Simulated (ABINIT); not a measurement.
Two runs on NaCl (Fm-3m).

The database entry behind the starting cell differs from later determinations by our own check (an axis about 0.4 % short against later determinations), so it need not match the best structure at ambient conditions.

Symmetry: Fm-3m, No. 225, cubic system. The conventional cell has a = 5.620 Å, b = 5.620 Å, c = 5.620 Å, α = 90.00°, β = 90.00°, γ = 90.00°. Nearest to Na lie 6 Cl at 2.81 Å. Nearest to Cl lie 6 Na at 2.81 Å. Farther neighbours and most contacts between anions are not listed.

```cif
data_structure
_symmetry_space_group_name_H-M 'P 1'
_symmetry_Int_Tables_number 1
_cell_length_a 3.9739
_cell_length_b 3.9739
_cell_length_c 3.9739
_cell_angle_alpha 60.000
_cell_angle_beta 60.000
_cell_angle_gamma 60.000
_cell_volume 44.38
loop_
_atom_site_label
_atom_site_type_symbol
_atom_site_fract_x
_atom_site_fract_y
_atom_site_fract_z
_atom_site_occupancy
Na1 Na 0.00000 0.00000 0.00000 1
Cl2 Cl 0.50000 0.50000 0.50000 1
```

The cell and positions come from the Crystallography Open Database and are kept as given unless a step says otherwise.

The first (ABINIT, G0W0 on PBE, norm-conserving files, 4×4×4 mesh, 37 bands, screening to 106.1 eV, Godby-Needs plasmon pole) moved the gap on the mesh from 5.15 eV to 7.91 eV.

What gap does the second give (ABINIT, evGW on PBE, norm-conserving files, 4×4×4 mesh, 37 bands, screening to 106.1 eV, Godby-Needs plasmon pole, carried to self-consistency)?

9.07 eV, that is +1.16 eV from the first. Updating W too weakens the screening and widens the gap further.

The 4×4×4 mesh is coarse for this cell, which bears on the long-range parts of exchange and screening.

In the updated screening the q = 0 part is built from Kohn-Sham bands under a rigid shift, the other q from the quasiparticle levels.

Wall times in the study that this comes from, which may hold more runs than are used here (ABINIT, PBE, NaCl, 2 atoms, cutoff 38 Ha), all on 4 MPI ranks of Arm Neoverse V2, shared host:

| run | k-mesh | bands | screening cutoff | frequencies | runs | wall time |
| --- | --- | --- | --- | --- | --- | --- |
| SCF | 6×6×6 | – | – | – | 1 | 7.7 s |
| states at fixed density | 4×4×4 | 41 | – | – | 1 | 6.5 s |
| screening | 4×4×4 | 37 | 3.9 Ha | plasmon pole | 1 | 5.5 s |
| G0W0 self-energy | 4×4×4 | 37 | 3.9 Ha | plasmon pole | 1 | 2.6 s |
| screening, one cycle | 4×4×4 | 37 | 3.9 Ha | plasmon pole | 7 | 2.5 to 5.2 s each |
| evGW self-energy, one cycle | 4×4×4 | 37 | 3.9 Ha | plasmon pole | 4 | 45 to 47 s each |

Each time is that of one step. Some steps read the files of earlier runs, which need not all be listed here.

[Paths, hosts, dates, memory and timing lines, banners, echoed tables and standing remarks are left out of the program output.]

[Logs are printed without paths, hosts, clocks, repeated set-up lines and the standing remarks that a program may print on its own settings, such as how far it seeks lower states.]

[Runs of the session that timed out or met a known fault of the program may be left out.]

[Hosts, paths, dates, database ids (printed as entryN), source tags and the programs' standing remarks are cut or masked in the printed files.]

[G0W0 gaps are taken among the corrected bands and points alone; a level outside them can change the order at an edge.]

[Where the unnamed code stands beside ABINIT at settings called matched, ABINIT's density can come from a denser mesh and the files from another edition; pairs whose starting gaps differed by over 0.03 eV were left out, so agreement reads better than it is.]
